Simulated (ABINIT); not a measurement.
# Beyond one shot: KMgF3 (Pm-3m), part 2 of 3

Wanted: G0W0 and self-consistent gaps of KMgF3 (Pm-3m), with the cost of the cycles.

ABINIT 10.8.3; PBE and many-body steps on it, plane waves. Known limits of the many-body steps: not at the basis limit; coarse k mesh.

So far. Step 4 (G0W0): The gap on the mesh goes from 7.35 eV to 11.44 eV, a correction of +4.08 eV. Step 5 (QSGW, cycle 1): Against G0W0 in ABINIT (2×2×2 mesh, 46 bands, screening to 87.1 eV, Godby-Needs plasmon pole), the gap moves by +0.643 eV.

## 6. Screening, 2×2×2 mesh, 46 bands, screening to 87.1 eV

This step: RPA screening on PBE, plane waves, norm-conserving pseudopotentials.

The input, run.abi:

```
acell 3*1.0 Angstrom
rprim 
  3.985900000000 0.000000000000 0.000000000000
  0.000000000000 3.985900000000 0.000000000000
  0.000000000000 0.000000000000 3.985900000000
ntypat 3
znucl 19 12 9
natom 5
typat 1 2 3 3 3
xred 
  0.500000000000 0.500000000000 0.500000000000
  0.000000000000 0.000000000000 0.000000000000
  0.500000000000 0.000000000000 0.000000000000
  0.000000000000 0.500000000000 0.000000000000
  0.000000000000 0.000000000000 0.500000000000
pp_dirpath "pseudos"
pseudos "K.upf, Mg.upf, F.upf"
ecut 38
ngkpt 2 2 2
nshiftk 1
shiftk 0 0 0
kptopt 1
chksymbreak 0
istwfk *1
occopt 1
irdwfk 1
optdriver 3
nband 46
ecuteps 3.2
inclvkb 2
awtr 1
symchi 1
gwcalctyp 28
mbpt_sciss 5.543 eV
nqptdm 1
qptdm 
  0 0 0
indata_prefix "in"
outdata_prefix "out"
tmpdata_prefix "tmp"
```

The run is started by

```
$ OMP_NUM_THREADS=1 mpirun -n 4 abinit run.abi > log
```

Log:

```text
.Version 10.8.3 of ABINIT. v10.8.2 released Aug 2026.

 Symmetries : space group Pm -3 m (#221); Bravais cP (primitive cubic)
[... echo of the input left out ...]
== DATASET  1 ==================================================================
-   mpi_nproc: 4, omp_nthreads: 1 (-1 if OMP is not activated)

--- !DatasetInfo
iteration_state: {dtset: 1, }
dimensions: {natom: 5, nkpt: 4, mband: 46, nsppol: 1, nspinor: 1, nspden: 1, mpw: 4801, }
cutoff_energies: {ecut:  38.0, pawecutdg:  -1.0, }
electrons: {nelect:   4.00000000E+01, charge:   0.00000000E+00, occopt:   1.00000000E+00, tsmear:   1.00000000E-02, }

 SCREENING: Calculation of the susceptibility and dielectric matrices

 Based on a program developped by R.W. Godby, V. Olevano, G. Onida, and L. Reining.
 Incorporated in ABINIT by V. Olevano, G.-M. Rignanese, and M. Torrent.
.Using double precision arithmetic ; gwpc =  8

[... cell and pseudopotentials left out ...]
--------------------------------------------------------------------------------

 ==== K-mesh for the wavefunctions ====
 Number of points in the irreducible wedge :     4
[... list of points left out ...]
 Together with 48 symmetry operations and time-reversal symmetry
 yields     8 points in the full Brillouin Zone.

 ==== Q-mesh for the screening function ====
 Number of points in the irreducible wedge :     4
[... list of points left out ...]
 Together with 48 symmetry operations and time-reversal symmetry
 yields     8 points in the full Brillouin Zone.

 setmesh: FFT mesh size selected  =    27x   27x   27
          total number of points  =        19683

 vcoul_init : cutoff-mode = AUXILIARY_FUNCTION
 q-points for optical limit:   1
     1)      0.000010    0.000020    0.000030

 Dielectric matrix will be calculated only for some
 selected q points provided by the user through the input variables
 nqptdm and qptdm

- screening: taking advantage of time-reversal symmetry
- Maximum band index for partially occupied states nbvw = 20
- Remaining bands to be divided among processors   nbcw = 26
- Number of bands treated by each node ~6

 rdqps: reading QP wavefunctions of the previous step
        looking for file in_QPS
 file not found, 1st iteration initialized with KS eigenelements

 screening : performing a first self-consistency
 update of the energies in W by a scissor operator
 applying a scissor operator of [eV] :   5.543

 Number of electrons calculated from density =   40.0000; Expected =   40.0000
 average of density, n =  0.093602
 r_s =    1.3663
 omega_plasma =   29.5119 [eV]

 calculating chi0 at frequencies [eV] :
  1    0.000000E+00    0.000000E+00
  2    0.000000E+00    2.951194E+01

--------------------------------------------------------------------------------
  q-point number  1        q = ( 0.000000, 0.000000, 0.000000) [r.l.u.]
--------------------------------------------------------------------------------
[... chi0 elements left out ...]
 For q-point:  0.000010 0.000020 0.000030
  dielectric constant =   1.7312
  dielectric constant without local fields =   1.8092

  Average fulfillment of the sum rule on Im[epsilon] for q-point    1 :     27.01  [%]
[... wings left out ...]
== END DATASET(S) ==============================================================
================================================================================

 -outvars: echo values of variables after computation  --------
           etotal      0.0000000000E+00
            nband          46
             nkpt           4
          spgroup         221
 [... the other variables as echoed above ...]

 Calculation completed.
```

It took 4.7 s on 4 MPI ranks of Arm Neoverse V1, shared host; peak memory 0.46 GiB; 18 s of CPU time.

This step gave:

* ε∞ with local fields, on this mesh, along the program's q direction: 1.731
* the same without local fields: 1.809
* plasma frequency: 29.51 eV
* plane waves in the screening matrix: 123

This screening uses the functional's bands under a rigid shift, the mean opening of the cycle before.

## 7. Screening, 2×2×2 mesh, 46 bands, screening to 87.1 eV

This step: RPA screening on PBE from quasiparticle energies and orbitals, plane waves, norm-conserving pseudopotentials.

run.abi: that of step 6 with these lines changed.

```diff
@@ -32,7 +32,9 @@
 symchi 1
+irdqps 1
 gwcalctyp 28
-mbpt_sciss 5.543 eV
-nqptdm 1
+nqptdm 3
 qptdm 
-  0 0 0
+  0.5000000000 0.0000000000 0.0000000000
+  0.5000000000 0.5000000000 0.0000000000
+  0.5000000000 0.5000000000 0.5000000000
 indata_prefix "in"
```

The input, mrgscr.stdin:

```
2
merged
q0_SCR
out_SCR
1
```

The run is started by

```
$ OMP_NUM_THREADS=1 mpirun -n 4 abinit run.abi > log; mrgscr < mrgscr.stdin
```

Log:

```text
.Version 10.8.3 of ABINIT. v10.8.2 released Aug 2026.

 Symmetries : space group Pm -3 m (#221); Bravais cP (primitive cubic)
[... echo of the input left out ...]
== DATASET  1 ==================================================================
-   mpi_nproc: 4, omp_nthreads: 1 (-1 if OMP is not activated)

--- !DatasetInfo
iteration_state: {dtset: 1, }
dimensions: {natom: 5, nkpt: 4, mband: 46, nsppol: 1, nspinor: 1, nspden: 1, mpw: 4801, }
cutoff_energies: {ecut:  38.0, pawecutdg:  -1.0, }
[...]
q-point number  1        q = ( 0.500000, 0.000000, 0.000000) [r.l.u.]
--------------------------------------------------------------------------------
[... chi0 elements left out ...]
  Average fulfillment of the sum rule on Im[epsilon] for q-point    2 :     34.37  [%]

--------------------------------------------------------------------------------
  q-point number  2        q = ( 0.500000, 0.500000, 0.000000) [r.l.u.]
--------------------------------------------------------------------------------
[... chi0 elements left out ...]
  Average fulfillment of the sum rule on Im[epsilon] for q-point    3 :     31.43  [%]

 [... 1 further q-points ...]
```

The job ended after 3.7 s (4 MPI ranks; peak memory 0.44 GiB; 14 s of CPU time).

Numbers from this step:

```yaml
plasma_frequency: 29.51 eV
plane_waves_in_the_screening_matrix: 123
```

This screening reads the quasiparticle levels of the cycle before.

## 8. QSGW, cycle 2

The corrected levels of the last cycle go back in.

This step: QSGW on PBE, plane waves, norm-conserving pseudopotentials.

run.abi: that of step 7 with these lines changed.

```diff
@@ -26,12 +26,10 @@
 irdwfk 1
-optdriver 3
+optdriver 4
 nband 46
-ecuteps 3.2
-inclvkb 2
-awtr 1
-symchi 1
-irdqps 1
 gwcalctyp 28
-nqptdm 3
-qptdm 
+ecutsigx 38
+symsigma 0
+nkptgw 4
+kptgw 
+  0.0000000000 0.0000000000 0.0000000000
   0.5000000000 0.0000000000 0.0000000000
@@ -39,2 +37,11 @@
   0.5000000000 0.5000000000 0.5000000000
+bdgw 
+  12 26
+  12 26
+  12 26
+  12 26
+ecuteps 3.2
+irdscr 1
+ppmodel 1
+irdqps 1
 indata_prefix "in"
```

The run is started by

```
$ OMP_NUM_THREADS=1 mpirun -n 4 abinit run.abi > log
```

Log:

```text
.Version 10.8.3 of ABINIT. v10.8.2 released Aug 2026.

 Symmetries : space group Pm -3 m (#221); Bravais cP (primitive cubic)
[... echo of the input left out ...]
== DATASET  1 ==================================================================
-   mpi_nproc: 4, omp_nthreads: 1 (-1 if OMP is not activated)

--- !DatasetInfo
iteration_state: {dtset: 1, }
dimensions: {natom: 5, nkpt: 4, mband: 46, nsppol: 1, nspinor: 1, nspden: 1, mpw: 4801, }
cutoff_energies: {ecut:  38.0, pawecutdg:  -1.0, }
[...]
.  kptgw no:  2; Maximum DeltaE = (   0.213   0.000) for band index:  9
.  kptgw no:  3; Maximum DeltaE = (   0.154   0.000) for band index:  9
.  kptgw no:  4; Maximum DeltaE = (   0.192  -0.000) for band index:  9

== END DATASET(S) ==============================================================
================================================================================

 -outvars: echo values of variables after computation  --------
           etotal      0.0000000000E+00
            nband          46
             nkpt           4
          spgroup         221
 [... the other variables as echoed above ...]

 Calculation completed.
```

Wall time 9.7 s (4 MPI ranks); peak memory 0.99 GiB.

This step gave:

| Property | Result |
| --- | --- |
| quasiparticle gap on the mesh | 12.90 eV |
| gap of the density functional on the mesh | 7.354 eV |
| k of the valence top | 0.5, 0.5, 0.5 |
| k of the conduction bottom | 0, 0, 0 |
| least direct quasiparticle gap on the computed points | 13.23 eV |

Against the cycle before, the gap moves by +0.819 eV.

## 9. Screening, 2×2×2 mesh, 46 bands, screening to 87.1 eV

This step: RPA screening on PBE, plane waves, norm-conserving pseudopotentials.

run.abi: that of step 8 with these lines changed.

```diff
@@ -26,22 +26,13 @@
 irdwfk 1
-optdriver 4
+optdriver 3
 nband 46
+ecuteps 3.2
+inclvkb 2
+awtr 1
+symchi 1
 gwcalctyp 28
-ecutsigx 38
-symsigma 0
-nkptgw 4
-kptgw 
-  0.0000000000 0.0000000000 0.0000000000
-  0.5000000000 0.0000000000 0.0000000000
-  0.5000000000 0.5000000000 0.0000000000
-  0.5000000000 0.5000000000 0.5000000000
-bdgw 
-  12 26
-  12 26
-  12 26
-  12 26
-ecuteps 3.2
-irdscr 1
-ppmodel 1
-irdqps 1
+mbpt_sciss 6.323 eV
+nqptdm 1
+qptdm 
+  0 0 0
 indata_prefix "in"
```

Log:

```text
.Version 10.8.3 of ABINIT. v10.8.2 released Aug 2026.

 Symmetries : space group Pm -3 m (#221); Bravais cP (primitive cubic)
[... echo of the input left out ...]
== DATASET  1 ==================================================================
-   mpi_nproc: 4, omp_nthreads: 1 (-1 if OMP is not activated)

--- !DatasetInfo
iteration_state: {dtset: 1, }
dimensions: {natom: 5, nkpt: 4, mband: 46, nsppol: 1, nspinor: 1, nspden: 1, mpw: 4801, }
cutoff_energies: {ecut:  38.0, pawecutdg:  -1.0, }
[...]
[... chi0 elements left out ...]
 For q-point:  0.000010 0.000020 0.000030
  dielectric constant =   1.7068
  dielectric constant without local fields =   1.7811

  Average fulfillment of the sum rule on Im[epsilon] for q-point    1 :     27.70  [%]
[... wings left out ...]
== END DATASET(S) ==============================================================
================================================================================

 -outvars: echo values of variables after computation  --------
           etotal      0.0000000000E+00
            nband          46
             nkpt           4
          spgroup         221
 [... the other variables as echoed above ...]

 Calculation completed.
```

Elapsed: 4.7 s, on 4 MPI ranks; peak memory 0.46 GiB; 18 s of CPU time.

Numbers from this step:

```yaml
eps_infinity_with_local_fields_on_this_mesh_along_the_program_s_q_direction: 1.707
the_same_without_local_fields: 1.781
plasma_frequency: 29.51 eV
plane_waves_in_the_screening_matrix: 123
```

This screening uses the functional's bands under a rigid shift, the mean opening of the cycle before.

## 10. Screening, 2×2×2 mesh, 46 bands, screening to 87.1 eV

This step: RPA screening on PBE from quasiparticle energies and orbitals, plane waves, norm-conserving pseudopotentials.

run.abi: that of step 9 with these lines changed.

```diff
@@ -32,7 +32,9 @@
 symchi 1
+irdqps 1
 gwcalctyp 28
-mbpt_sciss 6.323 eV
-nqptdm 1
+nqptdm 3
 qptdm 
-  0 0 0
+  0.5000000000 0.0000000000 0.0000000000
+  0.5000000000 0.5000000000 0.0000000000
+  0.5000000000 0.5000000000 0.5000000000
 indata_prefix "in"
```

mrgscr.stdin is that of step 7.

The run is started by

```
$ OMP_NUM_THREADS=1 mpirun -n 4 abinit run.abi > log; mrgscr < mrgscr.stdin
```

Log:

```text
.Version 10.8.3 of ABINIT. v10.8.2 released Aug 2026.

 Symmetries : space group Pm -3 m (#221); Bravais cP (primitive cubic)
[... echo of the input left out ...]
== DATASET  1 ==================================================================
-   mpi_nproc: 4, omp_nthreads: 1 (-1 if OMP is not activated)

--- !DatasetInfo
iteration_state: {dtset: 1, }
dimensions: {natom: 5, nkpt: 4, mband: 46, nsppol: 1, nspinor: 1, nspden: 1, mpw: 4801, }
cutoff_energies: {ecut:  38.0, pawecutdg:  -1.0, }
[...]
q-point number  1        q = ( 0.500000, 0.000000, 0.000000) [r.l.u.]
--------------------------------------------------------------------------------
[... chi0 elements left out ...]
  Average fulfillment of the sum rule on Im[epsilon] for q-point    2 :     34.61  [%]

--------------------------------------------------------------------------------
  q-point number  2        q = ( 0.500000, 0.500000, 0.000000) [r.l.u.]
--------------------------------------------------------------------------------
[... chi0 elements left out ...]
  Average fulfillment of the sum rule on Im[epsilon] for q-point    3 :     31.64  [%]

 [... 1 further q-points ...]
```

Elapsed: 3.7 s, on 4 MPI ranks; peak memory 0.44 GiB.

This step gave:

```yaml
plasma_frequency: 29.51 eV
plane_waves_in_the_screening_matrix: 123
```

This screening reads the quasiparticle levels of the cycle before.

## 11. QSGW, cycle 3

This step: QSGW on PBE, plane waves, norm-conserving pseudopotentials.

run.abi: that of step 10 with these lines changed.

```diff
@@ -26,12 +26,10 @@
 irdwfk 1
-optdriver 3
+optdriver 4
 nband 46
-ecuteps 3.2
-inclvkb 2
-awtr 1
-symchi 1
-irdqps 1
 gwcalctyp 28
-nqptdm 3
-qptdm 
+ecutsigx 38
+symsigma 0
+nkptgw 4
+kptgw 
+  0.0000000000 0.0000000000 0.0000000000
   0.5000000000 0.0000000000 0.0000000000
@@ -39,2 +37,11 @@
   0.5000000000 0.5000000000 0.5000000000
+bdgw 
+  12 26
+  12 26
+  12 26
+  12 26
+ecuteps 3.2
+irdscr 1
+ppmodel 1
+irdqps 1
 indata_prefix "in"
```

The run is started by

```
$ OMP_NUM_THREADS=1 mpirun -n 4 abinit run.abi > log
```

Log:

```text
.Version 10.8.3 of ABINIT. v10.8.2 released Aug 2026.

 Symmetries : space group Pm -3 m (#221); Bravais cP (primitive cubic)
[... echo of the input left out ...]
== DATASET  1 ==================================================================
-   mpi_nproc: 4, omp_nthreads: 1 (-1 if OMP is not activated)

--- !DatasetInfo
iteration_state: {dtset: 1, }
dimensions: {natom: 5, nkpt: 4, mband: 46, nsppol: 1, nspinor: 1, nspden: 1, mpw: 4801, }
cutoff_energies: {ecut:  38.0, pawecutdg:  -1.0, }
[...]
.  kptgw no:  2; Maximum DeltaE = (   0.011   0.000) for band index: 11
.  kptgw no:  3; Maximum DeltaE = (   0.017  -0.000) for band index: 12
.  kptgw no:  4; Maximum DeltaE = (   0.024   0.000) for band index: 11

== END DATASET(S) ==============================================================
================================================================================

 -outvars: echo values of variables after computation  --------
           etotal      0.0000000000E+00
            nband          46
             nkpt           4
          spgroup         221
 [... the other variables as echoed above ...]

 Calculation completed.
```

Run time: 9.6 s. Hardware: 4 MPI ranks; peak memory 0.99 GiB.

This step gave:

```yaml
quasiparticle_gap_on_the_mesh: 12.94 eV
gap_of_the_density_functional_on_the_mesh: 7.354 eV
k_of_the_valence_top: 0.5, 0.5, 0.5
k_of_the_conduction_bottom: 0, 0, 0
least_direct_quasiparticle_gap_on_the_computed_points: 13.27 eV
```

Against the cycle before, the gap moves by +0.038 eV.

## 12. Screening, 2×2×2 mesh, 46 bands, screening to 87.1 eV

This step: RPA screening on PBE, plane waves, norm-conserving pseudopotentials.

run.abi: that of step 11 with these lines changed.

```diff
@@ -26,22 +26,13 @@
 irdwfk 1
-optdriver 4
+optdriver 3
 nband 46
+ecuteps 3.2
+inclvkb 2
+awtr 1
+symchi 1
 gwcalctyp 28
-ecutsigx 38
-symsigma 0
-nkptgw 4
-kptgw 
-  0.0000000000 0.0000000000 0.0000000000
-  0.5000000000 0.0000000000 0.0000000000
-  0.5000000000 0.5000000000 0.0000000000
-  0.5000000000 0.5000000000 0.5000000000
-bdgw 
-  12 26
-  12 26
-  12 26
-  12 26
-ecuteps 3.2
-irdscr 1
-ppmodel 1
-irdqps 1
+mbpt_sciss 6.347 eV
+nqptdm 1
+qptdm 
+  0 0 0
 indata_prefix "in"
```

Log:

```text
.Version 10.8.3 of ABINIT. v10.8.2 released Aug 2026.

 Symmetries : space group Pm -3 m (#221); Bravais cP (primitive cubic)
[... echo of the input left out ...]
== DATASET  1 ==================================================================
-   mpi_nproc: 4, omp_nthreads: 1 (-1 if OMP is not activated)

--- !DatasetInfo
iteration_state: {dtset: 1, }
dimensions: {natom: 5, nkpt: 4, mband: 46, nsppol: 1, nspinor: 1, nspden: 1, mpw: 4801, }
cutoff_energies: {ecut:  38.0, pawecutdg:  -1.0, }
[...]
[... chi0 elements left out ...]
 For q-point:  0.000010 0.000020 0.000030
  dielectric constant =   1.7061
  dielectric constant without local fields =   1.7803

  Average fulfillment of the sum rule on Im[epsilon] for q-point    1 :     27.72  [%]
[... wings left out ...]
== END DATASET(S) ==============================================================
================================================================================

 -outvars: echo values of variables after computation  --------
           etotal      0.0000000000E+00
            nband          46
             nkpt           4
          spgroup         221
 [... the other variables as echoed above ...]

 Calculation completed.
```

Run time: 4.7 s. Hardware: 4 MPI ranks; peak memory 0.46 GiB.

Numbers from this step:

```yaml
eps_infinity_with_local_fields_on_this_mesh_along_the_program_s_q_direction: 1.706
the_same_without_local_fields: 1.780
plasma_frequency: 29.51 eV
plane_waves_in_the_screening_matrix: 123
```

This screening uses the functional's bands under a rigid shift, the mean opening of the cycle before.

[end of part 2 of 3]

[Paths, hosts, dates, memory and timing lines, banners, echoed tables and standing remarks are left out of the program output.]

[Logs are printed without paths, hosts, clocks, repeated set-up lines and the standing remarks that a program may print on its own settings, such as how far it seeks lower states.]

[Runs of the session that timed out or met a known fault of the program may be left out.]

[Hosts, paths, dates, database ids (printed as entryN), source tags and the programs' standing remarks are cut or masked in the printed files.]

[G0W0 gaps are taken among the corrected bands and points alone; a level outside them can change the order at an edge.]

[Where the unnamed code stands beside ABINIT at settings called matched, ABINIT's density can come from a denser mesh and the files from another edition; pairs whose starting gaps differed by over 0.03 eV were left out, so agreement reads better than it is.]
